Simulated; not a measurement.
## SnS2 (Berndtite-2T, P-3m1): phonons up a ladder of methods

Wanted: the same phonon run on SnS2 (Berndtite-2T, P-3m1) at several levels of theory.

Main program and level: unnamed code; DFT PBEsol, scalar-relativistic, plane waves, PAW, in the first sound run; inputs show where later runs differ.

Experimental background.

“Low-Frequency Raman Spectroscopy of Few-Layer 2H-SnS2” (2018, pmc:6033902) quotes from earlier work for SnS2, 2H (1T-MoS2-type, octahedral Sn) (bulk crystal, earlier literature): Raman mode (Eg) 205.5 cm⁻¹ [literature value quoted in the introduction]; Raman mode (A1g) 315 cm⁻¹ [literature value quoted in the introduction].

Report form: the programs' logs are mostly left out.

The database entry behind the starting cell differs from later determinations by our own check (c about 0.5 % short), so it need not match the best structure at ambient conditions.

In doubt: the program warns that the response may not be converged on this k-mesh (steps 4, 6, 8), which bears on the force constants and all frequencies.

**1. Set-up**

It takes space group P-3m1 (No. 164, trigonal). Conventional cell: a = 3.639 Å, b = 3.639 Å, c = 5.868 Å, α = 90.00°, β = 90.00°, γ = 120.00°. Nearest to Sn lie 6 S at 2.56 Å. Nearest to S lie 3 Sn at 2.56 Å. Farther neighbours and most contacts between anions are not listed.

**2. Relaxation**

Harmonic phonons are second derivatives at a point where the forces vanish, and they are wanted at zero stress, so atoms and cell are relaxed first.

Contents of input.yaml:

```yaml
crystal:
  lattice:
    - [3.639, 0.0, 0.0]
    - [-1.8195, 3.1514664444, 0.0]
    - [0.0, 0.0, 5.868]
  atoms:
    - { symbol: Sn, position: [0.0, 0.0, 0.0] }
    - { symbol: S, position: [0.3333333333, 0.6666666667, 0.25] }
    - { symbol: S, position: [0.6666666667, 0.3333333333, 0.75] }
kpoints:
  mp_grid: { grid: [9, 9, 4] }
hamiltonian:
  xc: pbesol
scf:
  occupations: { method: gaussian, width: 0.02 }
output:
  forces: true
  stress: true
  eigenvalues: true
relax:
  adjacent_minimum: "off"
  f_tol: 0.005
  max_steps: 80
  cell: { stress_tol: 0.05 }
```

The run is started by

```bash
> dft run input.yaml --threads 8 --pin off --max-ram 16384MiB --backend cpu --events-out ev --progress --plain --runs-dir out
```

It took 6.6 s on 8 threads of Arm Neoverse N1, shared host; peak memory 0.44 GiB.

The steps of the relaxation:

```csv
step,energy less that of the first step (eV),largest force component (eV/Å),pressure (GPa),volume (Å³)
1,0.0000,0.1006,1.16,67.30
2,-0.0035,0.0175,-0.35,69.28
3,-0.0046,0.0370,-0.12,69.13
4,-0.0050,0.0001,0.08,69.46
5,-0.0051,0.0039,0.05,69.83
6,-0.0051,0.0006,0.01,69.98
7*,-0.0059,0.0000,0.01,69.98
```

Relaxation steps marked * repeat the geometry before them on a plane-wave basis chosen anew for their cell, so energy and pressure can jump there.

Forces are held to the 12 operations that the run works with; a distortion that breaks them can't arise in this run.

```csv
"conventional cell, symmetrised",before,after,change
a (Å),3.639,3.651,+0.3 %
b (Å),3.639,3.651,+0.3 %
c (Å),5.868,6.062,+3.3 %
volume (Å³/atom),22.43,23.33,+4.0 %
```

The atoms that moved most (Å, as changes of fractional coordinates times the final cell):

```csv
atom,dx,dy,dz,length
S2,0.000,0.000,-0.042,0.042
S3,0.000,0.000,0.042,0.042
```

Final coordinates:

```xyz
3
Lattice="3.6511 0.0000 0.0000 -1.8255 3.1619 0.0000 0.0000 0.0000 6.0617" Properties=species:S:1:pos:R:3 pbc="T T T"
Sn    0.0000    0.0000    0.0000
S     0.0000    2.1080    1.4739
S     1.8255    1.0540    4.5878
```

Numbers from this step:

* pressure: 0.007809 GPa
* gap on the k-mesh: 1.464 eV
* volume per atom: 23.33 Å³
* direct gap on mesh: 1.800 eV

In this step the volume went from 22.43 to 23.33 Å³/atom.

**3. Tight relaxation, k-mesh 9×9×4**

Phonons need a cell at rest on their own settings, so the relaxation is repeated with tight tolerances on forces and stress, using the mesh and the filling of the phonon run that follows.

Contents of input.yaml:

```yaml
crystal:
  lattice:
    - [3.6510812348, 0.0, 0.0]
    - [-1.8255406174, 3.1619291006, 0.0]
    - [0.0, 0.0, 6.0616989109]
  atoms:
    - { symbol: Sn, position: [0.0, 0.0, 0.0] }
    - { symbol: S, position: [0.3333333333, 0.6666666667, 0.2431493995] }
    - { symbol: S, position: [0.6666666667, 0.3333333333, 0.7568506005] }
kpoints:
  mp_grid: { grid: [9, 9, 4] }
hamiltonian:
  xc: pbesol
scf:
  occupations: { method: fixed }
output:
  forces: true
  stress: true
  eigenvalues: true
  write_density: true
  write_potential: true
  elf: true
  volumetric_format: npy
relax:
  adjacent_minimum: "off"
  f_tol: 0.001
  max_steps: 60
  cell: { stress_tol: 0.01 }
```

The job ended after 5.2 s (8 threads; peak memory 0.44 GiB).

The steps of the relaxation:

```csv
step,energy less that of the first step (eV),largest force component (eV/Å),pressure (GPa),volume (Å³)
1,0.0000,0.0000,0.01,69.98
2,0.0000,0.0006,0.00,70.01
3,0.0000,0.0012,-0.01,70.08
4,0.0000,0.0005,0.00,70.07
5*,0.0000,0.0005,0.00,70.07
```

Relaxation steps marked * repeat the geometry before them on a plane-wave basis chosen anew for their cell, so energy and pressure can jump there.

The run keeps the 12 symmetry operations that it works with, so distortions that break them were not tested.

```csv
"conventional cell, symmetrised",before,after,change
a (Å),3.651,3.651,-0.0 %
b (Å),3.651,3.651,-0.0 %
c (Å),6.062,6.070,+0.1 %
volume (Å³/atom),23.33,23.36,+0.1 %
```

Final coordinates:

```cif
data_structure
_symmetry_space_group_name_H-M 'P 1'
_symmetry_Int_Tables_number 1
_cell_length_a 3.6510
_cell_length_b 3.6510
_cell_length_c 6.0699
_cell_angle_alpha 90.000
_cell_angle_beta 90.000
_cell_angle_gamma 120.000
_cell_volume 70.07
loop_
_atom_site_label
_atom_site_type_symbol
_atom_site_fract_x
_atom_site_fract_y
_atom_site_fract_z
_atom_site_occupancy
Sn1 Sn 0.00000 0.00000 0.00000 1
S2 S 0.33333 0.66667 0.24283 1
S3 S 0.66667 0.33333 0.75717 1
```

This step gave:

```yaml
pressure: 0.002497 GPa
gap_on_the_k_mesh: 1.470 eV
volume_per_atom: 23.36 Å³
```

Valence density in the ac plane at fractional y = 0.333, with atoms of S within 0.2 Å of it. It is the smooth field of the valence electrons, not physical close to the nuclei.

Values in e/Å³, 23 rows by 14 columns, each cell a mean:
```
0.3 0.3 0.3 0.3 0.3 0.2 0.2 0.2 0.3 0.3 0.3 0.3 0.2 0.2
0.3 0.3 0.3 0.3 0.2 0.3 0.3 0.4 0.5 0.6 0.5 0.5 0.4 0.3
0.3 0.2 0.2 0.2 0.2 0.3 0.5 0.7 0.9 0.9 0.9 0.8 0.6 0.4
0.3 0.2 0.1 0.2 0.2 0.4 0.7 1.0 1.1 1.0 1.0 1.1 0.8 0.5
0.3 0.1 0.1 0.1 0.2 0.4 0.8 1.1 0.8 0.4 0.6 1.1 0.9 0.5
0.2 0.1 0.1 0.1 0.2 0.4 0.8 1.1 0.7 0.3 0.5 1.0 0.9 0.5
0.2 0.1 0.1 0.1 0.1 0.3 0.6 1.0 1.0 0.9 1.0 1.1 0.8 0.4
0.1 0.1 0.0 0.1 0.1 0.2 0.4 0.8 1.0 1.1 1.1 0.9 0.6 0.3
0.1 0.0 0.0 0.0 0.1 0.1 0.2 0.4 0.6 0.7 0.7 0.5 0.3 0.2
0.0 0.0 0.0 0.0 0.0 0.1 0.1 0.2 0.3 0.3 0.3 0.2 0.1 0.1
0.0 0.0 0.0 0.0 0.0 0.0 0.1 0.1 0.1 0.1 0.1 0.1 0.1 0.0
0.0 0.0 0.0 0.0 0.0 0.0 0.0 0.0 0.0 0.1 0.1 0.0 0.0 0.0
0.0 0.1 0.1 0.1 0.0 0.0 0.0 0.0 0.0 0.0 0.0 0.0 0.0 0.0
0.1 0.1 0.1 0.1 0.1 0.1 0.0 0.0 0.0 0.0 0.0 0.0 0.0 0.0
0.1 0.2 0.2 0.2 0.2 0.1 0.1 0.0 0.0 0.0 0.0 0.0 0.0 0.1
0.2 0.3 0.3 0.3 0.2 0.2 0.1 0.1 0.0 0.0 0.0 0.0 0.1 0.1
0.3 0.4 0.4 0.4 0.3 0.2 0.1 0.1 0.0 0.0 0.0 0.1 0.1 0.1
0.3 0.4 0.5 0.5 0.4 0.2 0.1 0.1 0.0 0.0 0.0 0.1 0.1 0.2
0.3 0.4 0.5 0.5 0.4 0.2 0.1 0.1 0.0 0.0 0.0 0.1 0.1 0.2
0.3 0.4 0.5 0.4 0.3 0.2 0.1 0.1 0.1 0.0 0.0 0.1 0.1 0.2
0.3 0.4 0.4 0.4 0.3 0.2 0.1 0.1 0.1 0.1 0.1 0.1 0.1 0.2
0.3 0.4 0.4 0.4 0.3 0.2 0.1 0.1 0.1 0.1 0.1 0.1 0.1 0.2
0.3 0.4 0.4 0.4 0.3 0.2 0.2 0.1 0.1 0.1 0.1 0.1 0.2 0.2
```
Columns run along a (3.7 Å), rows up along c (6.1 Å). Atoms in or near the plane, at fractional coordinates: S at (0.67, 0.76).

Electrostatic potential energy in the ac plane at fractional y = 0.333, with atoms of S within 0.2 Å of it. With pseudopotentials it is smooth inside the atoms' cores, unlike the true potential.

Values in eV, 23 rows by 14 columns, each cell a mean:
```
  2  -2  -4  -3   1   4   7   7   7   7   7   7   7   5
  4   1   0   1   3   5   6   5   2   1   1   4   6   6
  6   5   4   4   5   6   4  -2 -12 -18 -16  -6   2   5
  7   7   7   7   7   6  -2 -18 -29 -29 -30 -23  -8   3
  8   9   9   9   8   5  -8 -25 -28 -24 -26 -28 -15   1
  8  10  10  10   9   5  -9 -26 -27 -20 -24 -29 -17   1
  9  11  11  11  10   7  -4 -21 -29 -28 -29 -26 -10   3
 10  11  11  11  11   9   3  -8 -21 -25 -23 -13   0   7
 11  12  12  12  11  10   8   4  -1  -5  -3   2   7  10
 12  12  12  12  12  12  11  10   8   8   8   9  10  11
 12  12  12  12  12  12  12  11  11  11  11  11  12  12
 12  12  12  12  12  12  12  12  12  12  12  12  12  12
 12  12  12  12  12  12  12  12  12  12  12  12  12  12
 11  11  11  11  11  11  12  12  12  12  12  12  12  12
 10   9   9   9  10  11  11  12  12  12  12  12  11  11
  9   7   7   7   8   9  11  11  12  12  12  11  11  10
  8   6   5   5   7   9  10  11  11  11  11  11  10  10
  7   5   4   4   6   8  10  10  11  11  11  11  10   9
  7   5   4   4   6   8   9  10  10  11  11  10  10   8
  6   4   4   4   5   7   9   9  10  10  10  10   9   8
  4   2   1   2   3   6   8   9  10  10  10   9   8   7
  2  -1  -3  -2   1   5   7   8   9  10   9   9   8   6
  1  -3  -5  -4   0   4   7   8   9   9   9   8   7   5
```
Columns run along a (3.7 Å; values clipped at the 3rd and 97th percentile), rows up along c (6.1 Å). Atoms in or near the plane, at fractional coordinates: S at (0.67, 0.76).

ELF in the ac plane at fractional y = 0.333, with atoms of S within 0.2 Å of it. It is the smooth field of the valence electrons, not physical close to the nuclei.

Ten even steps from '0' (0.01) to '9' (0.93), each cell a mean:
```
22222234555543
22222457777764
42223578888886
53124788645888
62124788301688
62014787301688
52014799756898
51003799999998
30002589999987
10000268999874
00000024677531
00000000122100
12332000000000
35654200000001
57776420000013
67887521000014
78887531000024
78887531000024
67877521000024
56665421000013
34443310000012
22222211000012
22222222222222
```
Columns run along a (3.7 Å), rows up along c (6.1 Å). Atoms in or near the plane, at fractional coordinates: S at (0.67, 0.76).

The largest force component left is 0.52 meV/Å and the pressure is 0.002 GPa, within the tolerances set. The cell now holds 23.36 Å³/atom.

**4. A first phonon run**

The phonons are first tried on the mesh that the gap suggested.

Contents of input.yaml:

```yaml
crystal:
  lattice:
    - [3.6509775816, 0.0, 0.0]
    - [-1.8254887908, 3.1618393343, 0.0]
    - [0.0, 0.0, 6.0699051329]
  atoms:
    - { symbol: Sn, position: [0.0, 0.0, 0.0] }
    - { symbol: S, position: [0.3333333333, 0.6666666667, 0.2428275382] }
    - { symbol: S, position: [0.6666666667, 0.3333333333, 0.7571724618] }
kpoints:
  mp_grid: { grid: [9, 9, 4] }
hamiltonian:
  xc: pbesol
scf:
  occupations: { method: fixed }
output:
  eigenvalues: true
phonons:
  method: dfpt
  dielectric: true
  rigid_motions: translations
  raman: true
```

Run time: 5.4 min. Hardware: 8 threads; peak memory 2.2 GiB.

This step gave:

```yaml
sum_rule_residual_before_enforcement: 4.45e-4 eV/Å²
miss_of_the_charge_sum_rule: 0.01396 e
estimated_error_of_the_dielectric_tensor: 0.04619
estimated_error_of_the_born_charges: 0.05337 e
point_group: -3m
highest_optical_mode_at_the_zone_centre_no_lo_to_term: 339.2 cm⁻¹
lowest_optical_zone_centre_mode: 200.1 cm⁻¹
mean_high_frequency_dielectric_constant: 7.466
largest_born_charge_third_of_the_trace: 3.813 e
mean_static_dielectric_constant: 14.07
top_of_the_zone_centre_spectrum_with_the_field: 351.2 cm⁻¹
```

The highest optical mode at Γ without the field comes at 339.2 cm⁻¹, but the log warns of the mesh: “the force constants stand on the 9×9×4 k-mesh, whose period is 10.79 times the interband length at k = (0.0000, 0.0000, 0.0000), direct gap 2.004 eV, under 14: take them and everything formed from them as unconverged”.

**5. Relaxing to small forces for the phonons, k-mesh 12×12×6**

The k mesh is raised to 12×12×6 since a zone-centre run on the first mesh warned that it was too coarse for the force constants, and the cell is relaxed again on it.

input.yaml, the sections that differ from step 4:

```yaml
kpoints:
  mp_grid: { grid: [12, 12, 6] }
output:
  forces: true
  stress: true
  eigenvalues: true
  write_density: true
  write_potential: true
  elf: true
  volumetric_format: npy
relax:
  adjacent_minimum: "off"
  f_tol: 0.001
  max_steps: 60
  cell: { stress_tol: 0.01 }
# crystal, hamiltonian, scf: as in step 4
# phonons: removed
```

Elapsed: 4.7 s, on 8 threads; peak memory 0.48 GiB.

Little changed from the start: no atom moved by 0.005 Å and no cell edge by 0.1 %.

Numbers from this step:

- pressure: 0.002221 GPa
- gap on the k-mesh: 1.437 eV
- direct gap on mesh: 1.832 eV

The largest force component left is 0.79 meV/Å and the pressure is 0.002 GPa, within the tolerances set. The cell now holds 23.36 Å³/atom.

**6. Phonons at this level, k-mesh 12×12×6, task phonons by linear response**

Phonons at the base level, against which the other rungs are read.

input.yaml, the sections that differ from step 5:

```yaml
output:
  eigenvalues: true
phonons:
  method: dfpt
  dielectric: true
  rigid_motions: translations
  raman: true
# crystal, kpoints, hamiltonian, scf: as in step 5
# relax: removed
```

Run time: 5.9 min. Hardware: 8 threads; peak memory 2.3 GiB; 45 min of CPU time.

This step gave:

| Property | Result |
| --- | --- |
| sum-rule residual before enforcement | 4.36e-4 eV/Å² |
| miss of the charge sum rule | 0.01342 e |
| estimated error of the dielectric tensor | 0.03989 |
| estimated error of the Born charges | 0.03993 e |

Without the LO-TO term. Patterns of degenerate modes are one choice out of their space. The modes at Γ (shares of kinetic energy by element, %):

```csv
mode,frequency (cm⁻¹),symmetry,Sn %,S %
1,0.0,acoustic,65,35
2,0.0,acoustic,65,35
3,0.0,acoustic,65,35
4,200.1,Eg,0,100
5,200.1,Eg,0,100
6,203.9,Eu,35,65
7,203.9,Eu,35,65
8,303.9,A1g,0,100
9,339.2,A2u,35,65
```

Displacements in mode 5 (200.1 cm⁻¹), the largest set to 1:
```
Sn1  0.00  0.00  0.00
S2   0.07 -1.00  0.00
S3  -0.07  1.00  0.00
```

Displacements in mode 9 (339.2 cm⁻¹), the largest set to 1:
```
Sn1  0.00  0.00  0.54
S2   0.00  0.00 -1.00
S3   0.00  0.00 -1.00
```

Optical modes at the zone centre, without and with the macroscopic field of the longitudinal modes; each column is sorted by frequency, so a row need not hold one and the same mode. Modes with and without the field, by row:

```csv
rank among optical modes,no field (cm⁻¹),"q along (1, 0, 0) (cm⁻¹)","q along (0, 0, 1) (cm⁻¹)"
1,200.1,200.1,200.1
2,200.1,200.1,200.1
3,203.9,203.9,203.9
4,203.9,299.3,203.9
5,303.9,303.9,303.9
6,339.2,339.2,351.2
```

High-frequency dielectric tensor:

```
8.40 0.00 0.00
0.00 8.40 0.00
0.00 0.00 5.59
```

Born charge (rows field, columns displacement) (e), principal values of the symmetric part by kind of site:

```csv
atom,atoms with these values,low,middle,high,mean
Sn1,1,1.66,4.89,4.89,3.81
S2,2,-2.45,-2.45,-0.83,-1.91
```

In full for S2:

```
-2.45  0.00  0.00
 0.00 -2.45  0.00
 0.00  0.00 -0.83
```

Transverse modes. Infrared lines, with heights relative to the strongest:

```csv
position (cm⁻¹),label,relative intensity
200,Eg,0.0
204,Eu,100
304,A1g,0.0
339,A2u,5.7
```

Activity x (w_L - w)^4 (n + 1)/w, 532 nm, 300 K; the tensors are static ones, while 532 nm light lies above the computed direct gap, where resonance would change the heights; modes without the macroscopic field alone. Lines of the Raman spectrum (strongest = 100):

```csv
position (cm⁻¹),label,relative intensity
200,Eg,0.8
204,Eu,0.0
304,A1g,100
339,A2u,0.0
```

The highest optical mode at Γ without the field is now 339.2 cm⁻¹, -0.0 cm⁻¹ against the first mesh.

The log warns of the k mesh: “the force constants stand on the 12×12×6 k-mesh, whose period is 13.81 times the interband length at k = (0.0000, 0.0000, 0.0000), direct gap 2.004 eV, under 14: take them and everything formed from them as unconverged”.

**7. Relaxation at the next level, k-mesh 12×12×6, level LDA, PAW**

LDA is the simplest rung. It overbinds, so a smaller cell is to be expected. The cell is relaxed at this level first, starting from the base cell; the level goes from PBEsol, PAW to LDA, PAW.

This step: DFT LDA, scalar-relativistic, plane waves, PAW.

input.yaml, the sections that differ from step 6:

```yaml
hamiltonian:
  xc: lda
output:
  forces: true
  stress: true
  eigenvalues: true
relax:
  adjacent_minimum: "off"
  f_tol: 0.001
  max_steps: 60
  cell: { stress_tol: 0.01 }
# crystal, kpoints, scf: as in step 6
# phonons: removed
```

Elapsed: 16 s, on 8 threads; peak memory 0.47 GiB; 1.9 min of CPU time.

Relaxation path:

```csv
step,energy less that of the first step (eV),largest force component (eV/Å),pressure (GPa),volume (Å³)
1,0.0000,0.1031,-1.75,70.07
2,-0.0139,0.0431,0.61,65.88
3,-0.0223,0.0483,0.35,65.80
4,-0.0246,0.0080,0.09,65.04
5,-0.0246,0.0029,-0.03,65.21
6,-0.0246,0.0001,0.00,65.17
7*,-0.0235,0.0010,0.00,65.17
8,-0.0235,0.0000,0.00,65.13
9*,-0.0235,0.0000,0.00,65.13
```

Relaxation steps marked * repeat the geometry before them on a plane-wave basis chosen anew for their cell, so energy and pressure can jump there.

Forces are held to the 12 operations that the run works with; a distortion that breaks them can't arise in this run.

```csv
"conventional cell, symmetrised",before,after,change
a (Å),3.651,3.632,-0.5 %
b (Å),3.651,3.632,-0.5 %
c (Å),6.070,5.700,-6.1 %
volume (Å³/atom),23.36,21.71,-7.1 %
```

The atoms that moved most (Å, as changes of fractional coordinates times the final cell):

```csv
atom,dx,dy,dz,length
S2,0.000,0.000,0.083,0.083
S3,0.000,0.000,-0.083,0.083
```

The relaxed structure:

```xyz
3
Lattice="3.6322 0.0000 0.0000 -1.8161 3.1456 0.0000 0.0000 0.0000 5.7003" Properties=species:S:1:pos:R:3 pbc="T T T"
Sn    0.0000    0.0000    0.0000
S     0.0000    2.0970    1.4671
S     1.8161    1.0485    4.2332
```

This step gave:

| Property | Result |
| --- | --- |
| pressure | -2.88e-6 GPa |
| gap on the k-mesh | 1.042 eV |
| volume per atom | 21.71 Å³ |
| direct gap on mesh | 1.570 eV |

The volume is 21.71 Å³/atom, -7.1 % against the base level.

**8. Phonons at this level, k-mesh 12×12×6, task phonons by linear response (run 2)**

Phonons at this level's own cell.

Contents of input.yaml:

```yaml
crystal:
  lattice:
    - [3.6321828035, 0.0, 0.0]
    - [-1.8160914017, 3.145562579, 0.0]
    - [0.0, 0.0, 5.7003320337]
  atoms:
    - { symbol: Sn, position: [0.0, 0.0, 0.0] }
    - { symbol: S, position: [0.3333333333, 0.6666666667, 0.2573767498] }
    - { symbol: S, position: [0.6666666667, 0.3333333333, 0.7426232502] }
kpoints:
  mp_grid: { grid: [12, 12, 6] }
hamiltonian:
  xc: lda
scf:
  occupations: { method: fixed }
output:
  eigenvalues: true
phonons:
  method: dfpt
  dielectric: true
  rigid_motions: translations
```

Elapsed: 96 s, on 8 threads; peak memory 1.7 GiB; 12 min of CPU time.

The highest optical mode at the zone centre (no LO-TO term) is 336.4 cm⁻¹, -2.8 cm⁻¹ against the base run, at a volume -7.1 % from the base. Acoustic zeros apart, the lowest mode solved is real, 206 cm⁻¹.

The log warns of the k mesh: “the force constants stand on the 12×12×6 k-mesh, whose period is 11.34 times the interband length at k = (0.0000, 0.0000, 0.0000), direct gap 1.570 eV, under 14: take them and everything formed from them as unconverged”.

(Continued in part 2 of 2.)

[Logs are printed without paths, hosts, clocks, repeated set-up lines and the standing remarks that a program may print on its own settings, such as how far it seeks lower states.]

[Hosts, paths, dates, database ids (printed as entryN), source tags and the programs' standing remarks are cut or masked in the printed files.]
